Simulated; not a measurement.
# NbPO5 (P4/nmm):H_i (+1), local modes and isotope shifts

Which modes are local to H_i in NbPO5 (P4/nmm), and how do they shift with mass?

Main program and level: unnamed code; plane-wave PAW DFT, PBEsol; finite-displacement force constants among the atoms nearest to a defect, the others at rest.

## Step 1: Starting point

The cell holds 57 atoms: 8 Nb, 8 P, 40 O and 1 H. Its edges and angles: a = 9.119 Å, b = 9.119 Å, c = 8.146 Å, α = 90.0°, β = 90.0°, γ = 90.0°. It derives from NbPO5 (space group P4/nmm). Nearest the centre at fractional (0.250, 0.250, 0.494): O41 at 0.94 Å, Nb3 at 1.05 Å, H57 at 1.68 Å, O19 at 2.27 Å, O9 at 2.28 Å, O11 at 2.28 Å, O17 at 2.28 Å, O13 at 3.12 Å. The cell carries charge +1.

The cell's shortest repeat is 8.1 Å.

## Step 2: Vibrational modes, charge +1

Displacing only the atoms next to the defect is far cheaper than the whole cell and serves for modes that stay there; each atom costs up to six self-consistent solves.

The 7 atoms nearest to the defect's light atom are displaced in turn, the others stay at rest.

File phon.qp1/input.yaml:

```yaml
crystal:
  lattice:
    - [6.44834444, 6.44834444, 0.0]
    - [-6.44834444, 6.44834444, 0.0]
    - [0.0, 0.0, 8.14607825]
  atoms:
    - { symbol: Nb, position: [0.25075877195, 0.75058557336, 0.10698524325] }
    - { symbol: Nb, position: [0.7520613572, 0.25078076326, 0.10702306872] }
    - { symbol: Nb, position: [0.25646866078, 0.25194647363, 0.36518658205] }
    - { symbol: Nb, position: [0.75475354497, 0.75214872142, 0.39025817709] }
    - { symbol: P, position: [0.00163668733, -0.00109841218, 0.24520702803] }
    - { symbol: P, position: [0.50517232528, 0.5024576875, 0.24772572456] }
    - { symbol: P, position: [0.001643572, 0.5028304178, 0.24445519484] }
    - { symbol: P, position: [0.50368560452, 1.993431e-05, 0.24818240048] }
    - { symbol: O, position: [0.39861175433, 0.4085432915, 0.35646635122] }
    - { symbol: O, position: [0.89878469489, 0.91137024622, 0.35897669059] }
    - { symbol: O, position: [0.11286620928, 0.08802252901, 0.34614466976] }
    - { symbol: O, position: [0.61031766452, 0.58834125944, 0.3565423349] }
    - { symbol: O, position: [0.2427629881, 0.24958838371, 0.11169002521] }
    - { symbol: O, position: [0.74532852277, 0.74212661994, 0.10322851551] }
    - { symbol: O, position: [0.26055186778, 0.74972815609, 0.39305581398] }
    - { symbol: O, position: [0.76439430334, 0.23814514757, 0.39607434243] }
    - { symbol: O, position: [0.09495950201, 0.3965932151, 0.34811847667] }
    - { symbol: O, position: [0.59381111774, 0.89617378997, 0.35597234765] }
    - { symbol: O, position: [0.41535587851, 0.11005540254, 0.35698653863] }
    - { symbol: O, position: [0.91578219168, 0.60856559945, 0.355007443] }
    - { symbol: O, position: [0.08744831047, 0.89005708887, 0.13718363859] }
    - { symbol: O, position: [0.59009959611, 0.39260258312, 0.14046800357] }
    - { symbol: O, position: [0.39330657399, 0.91414596032, 0.14467428042] }
    - { symbol: O, position: [0.89369538498, 0.41218208588, 0.14109226292] }
    - { symbol: O, position: [0.1064718545, 0.59036999039, 0.13375899258] }
    - { symbol: O, position: [0.60581930247, 0.09143759588, 0.13919629941] }
    - { symbol: O, position: [0.41139651581, 0.60396553516, 0.14221670047] }
    - { symbol: O, position: [0.91120798003, 0.10365449285, 0.13914394619] }
    - { symbol: Nb, position: [0.25281955775, 0.75077151877, 0.60786159029] }
    - { symbol: Nb, position: [0.75234622134, 0.25269597708, 0.61008704946] }
    - { symbol: Nb, position: [0.25214377607, 0.25034210338, 0.89081188807] }
    - { symbol: Nb, position: [0.75052896174, 0.75133127964, 0.88886186741] }
    - { symbol: P, position: [0.00458561899, 0.00071488728, 0.75356037369] }
    - { symbol: P, position: [0.50218246893, 0.50165062827, 0.74651598702] }
    - { symbol: P, position: [0.00279718419, 0.50186302703, 0.75022983307] }
    - { symbol: P, position: [0.50340262715, -0.00023127535, 0.74710399848] }
    - { symbol: O, position: [0.39219496143, 0.40811239032, 0.84795686875] }
    - { symbol: O, position: [0.8902107738, 0.91574706133, 0.85317359128] }
    - { symbol: O, position: [0.11261538252, 0.08487913875, 0.86596078879] }
    - { symbol: O, position: [0.60605535028, 0.58683243202, 0.85854599025] }
    - { symbol: O, position: [0.20426544354, 0.24081544771, 0.59643460057] }
    - { symbol: O, position: [0.7441904129, 0.7406642802, 0.60444428586] }
    - { symbol: O, position: [0.26912453177, 0.75050650953, 0.89311014996] }
    - { symbol: O, position: [0.76301482973, 0.23976873684, 0.89241627907] }
    - { symbol: O, position: [0.09095504447, 0.39266470804, 0.85770134803] }
    - { symbol: O, position: [0.58776170278, 0.89459369727, 0.85977372195] }
    - { symbol: O, position: [0.411697666, 0.11136603713, 0.84820742736] }
    - { symbol: O, position: [0.91365716881, 0.60842463599, 0.85656499738] }
    - { symbol: O, position: [0.0926918187, 0.89232574699, 0.64772330133] }
    - { symbol: O, position: [0.59158988423, 0.39303461853, 0.64051447674] }
    - { symbol: O, position: [0.3979188036, 0.91336371473, 0.6374330762] }
    - { symbol: O, position: [0.89765481616, 0.41273823318, 0.64127605232] }
    - { symbol: O, position: [0.11110474732, 0.58894590435, 0.64381297128] }
    - { symbol: O, position: [0.61467089237, 0.0872682154, 0.64370646589] }
    - { symbol: O, position: [0.41457320377, 0.60555425641, 0.63685109442] }
    - { symbol: O, position: [0.93164063661, 0.11606189678, 0.64187956163] }
    - { symbol: H, position: [0.0984498322, 0.21162573517, 0.60421467398] }
  host:
    repeats: [1, 1, 2]
    atoms:
      - { symbol: Nb, position: [0.25, 0.75, 0.22141388] }
      - { symbol: Nb, position: [0.75, 0.25, 0.22141388] }
      # ... 26 more atoms of the perfect host
total_charge: 1
basis:
  ecutwfc: 420
  xc_grid: 2
hamiltonian:
  xc: pbesol
kpoints:
  mp_grid: { grid: [1, 1, 1] }
scf:
  occupations: { method: fermi_dirac, width: 0.01 }
  max_iter: 60
output: {}
checkpoint:
  read: "../qp1.relax_smeared.run"
  write: "../phon.qp1.run"
  compress: false
  write_wavefunctions: false
  write_every: 100000
phonons:
  supercell: [1, 1, 1]
  displaced_sites: [2, 10, 32, 38, 40, 55, 56]
```

Command:

```console
dft run input.yaml --threads 4 --pin off --max-ram 7536MiB --backend cpu --events-out ev --progress --plain --runs-dir out
```

Numbers of over 12 decimals in the logs are rounded to 6 here.

What it wrote:

```text
[... repeated set-up lines and file paths are left out, and long positions are rounded to six places ...]
Engine: dft, x86_64-unknown-linux-gnu
Pseudopotentials: kind: paw
Pseudopotential: Nb, paw, valence charge 13, recommended cutoff 420 eV (normal), Nb.paw
Pseudopotential: P, paw, valence charge 5, recommended cutoff 420 eV (normal), P.paw
Pseudopotential: O, paw, valence charge 6, recommended cutoff 420 eV (normal), O.paw
Pseudopotential: H, paw, valence charge 1, recommended cutoff 420 eV (normal), H.paw
Functional definition: PBEsol
  exchange = pbesol_x
  correlation = pbesol_c
Crystal: 57 atoms, lattice volume = 677.447 Å³
Basis set: ecut = 420 eV, 13311 PW (Γ), exchange–correlation on 128×128×120 points (8 copies of the dense FFT grid, shifted against one another)
Bands: 249, of which v1, the nominal top of the filled ones, is band 192 counted from 1 (191 counted from 0)
Symmetry: 1 space group operations
k-points: 1
Non-local potential: Nb, projectors of the file, l = 0: 3, l = 1: 2, l = 2: 2, l = 3: 1
Non-local potential: P, projectors of the file, l = 0: 2, l = 1: 2, l = 2: 2
Non-local potential: O, projectors of the file, l = 0: 2, l = 1: 2, l = 2: 1
Non-local potential: H, projectors of the file, l = 0: 2, l = 1: 1
PAW form: soft (Blöchl's): semilocal exchange-correlation on the pseudo side does not see the compensation charge
PAW frozen core: Nb, regenerated for the run's functional, and the local potential with it (the file was generated under x = pbe(κ = 0.804, μ = 0.219515), c = pbe(β = 0.066725))
PAW frozen core: P, regenerated for the run's functional, and the local potential with it (the file was generated under x = pbe(κ = 0.804, μ = 0.219515), c = pbe(β = 0.066725))
PAW frozen core: O, regenerated for the run's functional, and the local potential with it (the file was generated under x = pbe(κ = 0.804, μ = 0.219515), c = pbe(β = 0.066725))
PAW one-centre angular grid: Nb, 590 points (default); XC on 64 Gauss nodes
PAW one-centre angular grid: P, 110 points (default); XC on 64 Gauss nodes
PAW one-centre angular grid: O, 110 points (default); XC on 64 Gauss nodes
PAW one-centre angular grid: H, 110 points (default); XC on 64 Gauss nodes
Initial density: read from a saved state, or passed on in memory by an earlier SCF of this step, an earlier step, the calling program or the single point that the run made first
Initial wavefunctions: those read from a saved state, or passed on in memory by an earlier step or the calling program
Functional: x = pbesol(κ = 0.804, μ = 0.123457), c = pbesol(β = 0.046)
iter 1 solved again at ethr=5.68e-12 eV; its pass at ethr=3.10e-3 eV (dr2=2.18e-8 eV) is discarded
SCF iter   1: F=—  HF=-64379.034147 eV  |F-HF|=—  |Δ(HF+E_count)|=         —  Δρ=2.10e-6  dr2=2.19e-8  ethr=5.68e-12  ⟨swp⟩=3.0  Hψ=700  notcnv=0
preconditioner: auto → Resta (q_TF=auto, 2.482 Å⁻¹)  ε∞=4.6  [insulator: Δε(μ)=3.054 eV  Ē_g=13.540 eV  σ=0.010 eV  W_gap=1.00  n_scr=162 (ndim 8)  ℏωp=25.5 eV  f_vac=0.068  D(μ)=0.00/eV (n_scr^D=0)  ε∞_Penn≈4.6]
SCF iter   2: F=—  HF=-64379.034147 eV  |F-HF|=—  |Δ(HF+E_count)|=   1.54e-9  Δρ=1.19e-6  dr2=7.10e-9  ethr=5.68e-12  ⟨swp⟩=2.0  Hψ=375  notcnv=0
SCF iter   3: F=—  HF=-64379.034147 eV  |F-HF|=—  |Δ(HF+E_count)|=  5.24e-10  Δρ=6.31e-7  dr2=1.96e-9  ethr=1.85e-12  ⟨swp⟩=2.0  Hψ=375  notcnv=0
SCF iter   4: F=—  HF=-64379.034147 eV  |F-HF|=—  |Δ(HF+E_count)|=   1.51e-9  Δρ=3.36e-7  dr2=8.74e-10  ethr=1.00e-12  ⟨swp⟩=2.0  Hψ=325  notcnv=0
SCF iter   5: F=—  HF=-64379.034147 eV  |F-HF|=—  |Δ(HF+E_count)|=  5.82e-11  Δρ=9.35e-8  dr2=6.39e-11  ethr=1.00e-12  ⟨swp⟩=2.0  Hψ=257  notcnv=0
SCF iter   6: F=-64379.034147 eV  HF=-64379.034147 eV  |F-HF|=1.46e-11  |Δ(HF+E_count)|=  4.37e-11  Δρ=5.27e-8  dr2=1.63e-11  ethr=1.00e-12  ⟨swp⟩=6.0  Hψ=940  notcnv=0
SCF 1 converged in 6 iterations: F = -64379.034147 eV  dr2 = 1.63e-11
[...]
SCF 8 converged in 11 iterations: F = -64379.034119 eV  dr2 = 2.26e-12
[...]
SCF 9 converged in 6 iterations: F = -64379.034112 eV  dr2 = 5.62e-12
[...]
SCF 10 converged in 11 iterations: F = -64379.034069 eV  dr2 = 3.27e-12
[...]
SCF 11 converged in 7 iterations: F = -64379.034064 eV  dr2 = 1.79e-12
[...]
SCF 12 converged in 10 iterations: F = -64379.034136 eV  dr2 = 4.05e-12
[...]
SCF 13 converged in 6 iterations: F = -64379.034131 eV  dr2 = 5.27e-12
[...]
SCF 14 converged in 10 iterations: F = -64379.034122 eV  dr2 = 2.10e-12
[...]
SCF 39 converged in 7 iterations: F = -64379.034053 eV  dr2 = 2.29e-12
[...]
SCF 40 converged in 10 iterations: F = -64379.034116 eV  dr2 = 4.45e-12
[...]
SCF 41 converged in 6 iterations: F = -64379.034131 eV  dr2 = 5.72e-12
[...]
SCF 42 converged in 11 iterations: F = -64379.034091 eV  dr2 = 4.09e-12
[...]
SCF 43 converged in 7 iterations: F = -64379.034087 eV  dr2 = 1.53e-12
SCF converged after 6 iterations
Free energy (F): -64379.034147 eV
Harris-Foulkes:  -64379.034147 eV  (|F-HF|=1.46e-11)
Internal energy: -64379.034147 eV  (E = F + TS)
E sigma→0 (E₀):  -64379.034147 eV
Fermi energy:    7.140820 eV
--- Per-component energies (eV) ---
  E_band       = -2425.945760
  E_kinetic    = 10810.190733
  E_local      = -25724.225539  (includes V_loc(G=0)·N_el)
  E_nonlocal   = 3108.984479
  E_hartree    = 8833.148108
  E_xc         = -4799.301410
  E_vxc        = -5924.944931  (∫ρ·V_xc dr)
  E_paw        = -34671.243886  (= ΣΔE_a)
  E_vpaw       = -2362.344904  (= ΣTr[D̂ρ^β])
  E_aug_tail   = 0.098212  (compensation charges beyond the density's cutoff)
  E_ewald      = -21939.974801
  E_core_change = 3.289956  (= ΣΔE_core)
  E_smearing   = -0.000000  (= −TS)
  E_closure    = -0.000000  (closes the sum)
  E_deformation_potential = 14.318199  (in the stress; not in F)
  Σ components = -64379.034147   (vs F -64379.034147, Δ=0.00e0)
--- Forces (eV/Å), atoms counted from 1 ---
  atom   1  Nb    -0.00015944     0.00085802     0.00076367
  atom   2  Nb     0.00439142     0.00042626    -0.00015526
  atom   3  Nb     0.00259641    -0.00621440     0.00414747
  [... 5 atoms left out ...]
  atom   9  O     -0.00054996     0.00148591     0.00076854
  [... 1 atom left out ...]
  atom  11  O     -0.00031088     0.00079329    -0.00061195
  [... 1 atom left out ...]
  atom  13  O     -0.00054652     0.00112612    -0.00255580
  [... 3 atoms left out ...]
  atom  17  O     -0.00024864     0.00078668    -0.00141130
  [... 1 atom left out ...]
  atom  19  O     -0.00297985     0.00019738     0.00154640
  [... 11 atoms left out ...]
  atom  31  Nb     0.00014845    -0.00654230     0.00083246
  [... 9 atoms left out ...]
  atom  41  O     -0.00036985     0.00159786    -0.00361897
  [... 14 atoms left out ...]
  atom  56  O     -0.00645183    -0.00298864     0.00074402
  atom  57  H      0.00131967     0.00107602     0.00101952
  max |Σ_I F_I| component: 1.60e-6 eV/Å
--- Band table (eV) ---
  k-point 0: bands = ["-49.5759", "-49.3892", "-48.8994", "-48.8795", [... 241 left out ...] "15.7500", "15.7874", "15.8061", "15.8329"]
--- Phonons: 42 displaced members + reference (amplitude 0.0025 Å, Σ member SCF iterations 372) ---
  symmetry images taken by strict's conditions (phonons.symmetry_images: auto; settled by no image being taken that strict refuses)
  force constants formed among 7 of 57 sites (Nb 2, O 10, P 32, O 38, O 40, O 55, H 56); the other 50 at rest. The modes move the named sites alone.
  the frequencies, the zero-point energy and the sums are of the block with the acoustic sum rule laid on its rows. Row sums over every site: 3.7e-4 eV/Å² at the most
  transpose residual: 4.7e-4 eV/Å²
  largest component of a force at the reference: 6.5e-3 eV/Å on a named site, 7.8e-3 eV/Å on a site at rest
  frequencies among the named sites at Γ of the cell (cm⁻¹): 189.00 214.93 229.71 272.29 286.91 303.09 324.08 338.11 348.45 383.18 397.51 503.66 584.76 608.53 688.98 755.78 912.88 978.99 1018.35 1071.42 3134.93
  unstable modes among the named sites: 0
  frequencies as built, with no sum rule (cm⁻¹): 189.00 214.93 229.72 272.29 286.91 303.09 324.08 338.12 348.45 383.18 397.51 503.66 584.76 608.53 688.98 755.78 912.88 978.99 1018.35 1071.40 3134.93
  zero-point energy: 0.839716 eV/cell   skipped modes (ω ≤ 0): 0
  not written: the harmonic force-constant file, the file of eigenvectors (these modes' are written with the force constants), the density of states and the dispersion, which are of every site
```

Run time: 2.6 min. Hardware: 4 threads of Intel Xeon Platinum 8375C at 2.90GHz (Ice Lake), shared host; peak memory 1 GiB.

Frequencies (cm⁻¹): 189, 215, 230, 272, 287, 303, 324, 338, 348, 383, 398, 504, 585, 609, 689, 756, 913, 979, 1018, 1071, 3135.

The highest modes, neighbours within 0.3 cm⁻¹ together, with the atoms that hold the largest share of the mass-weighted motion:

```tsv
mode (cm⁻¹)	modes	mostly on	share
3135	1	H57	0.94
1071	1	H57	0.94
1018	1	O56	0.58
979	1	O39	0.57
913	1	O11	0.97
756	1	P33	0.50
689	1	P33	0.57
609	1	P33 and 3 O	0.88
585	1	O41	0.56
504	1	3 O atoms	0.61
398	1	3 O atoms	0.90
383	1	4 O atoms	0.91
```

Displacements in the mode at 3135 cm⁻¹, the longest set to 1:

```tsv
atom	x	y	z
H57	-0.51	-0.86	0.08
O41	0.03	0.06	0.00
```

The same force constants with one atom's mass changed (harmonic; one of equivalent atoms and modes; a selection: the three modes with most weight on each atom were tried, and rows pass where the shift fits the atom's share). 0.113 u is the muon, whose zero-point motion makes the harmonic value poor.

```tsv
atom	mass (u)	new mass (u)	mode (cm⁻¹)	with the new mass (cm⁻¹)	old over new
H57	1.008	0.113	3135	9091	0.345
H57	1.008	0.113	1071	3146	0.341
H57	1.008	2.014	3135	2286	1.372
H57	1.008	2.014	1071	775	1.382
H57	1.008	3.016	3135	1922	1.631
H57	1.008	3.016	1071	665	1.612
O56	15.999	17.999	1018	993	1.025
O41	15.999	17.999	585	562	1.040
O56	15.999	17.999	348	343	1.015
O41	15.999	17.999	272	262	1.038
O41	15.999	17.999	230	222	1.036
O56	15.999	17.999	189	185	1.021
```

## Step 3: Results

* atoms displaced: 7
* highest modes: 3135, 1071, 1018, 979 cm⁻¹
* highest mode lies on: H57, share 0.94

What this shows: The highest mode among the displaced atoms lies at 3135 cm⁻¹, with a share of 0.94 on H57. More than 3 % above the host's highest zone-centre mode (1203 cm⁻¹, from a linear-response run of the host's unit cell, which may be at another functional or a lower cutoff, so it is good to some per cent) lie 3135 cm⁻¹ (H57). A mode above the host's spectrum can't spread into the crystal, and holding atoms can only lower the highest mode, so that one is local unless the host has higher modes off the zone centre. In the relaxed cell the nearest neighbours of H57 are O41 at 1.00 Å, O56 at 1.78 Å and O11 at 2.39 Å. Deuterium moves the 3135 cm⁻¹ mode to 2286 cm⁻¹, a ratio of 1.372 against √2 = 1.414 for a hydrogen on a fixed wall. These values are harmonic: anharmonicity lowers a free stretch of hydrogen by some per cent, and for hydrogen in a short hydrogen bond or a bridge it is much larger. Limits: harmonic modes at zero temperature, the far atoms held, one cell of 57 atoms sampled at the zone centre, and PBEsol's own bond lengths, which move frequencies by a few per cent.

[Logs are printed without paths, hosts, clocks, repeated set-up lines and the standing remarks that a program may print on its own settings, such as how far it seeks lower states.]

[Hosts, paths, dates, database ids (printed as entryN), source tags and the programs' standing remarks are cut or masked in the printed files.]

[For some hosts the program warned that the k-mesh of the response run may be too coarse for force constants and the static dielectric constant; such warnings are not shown here.]
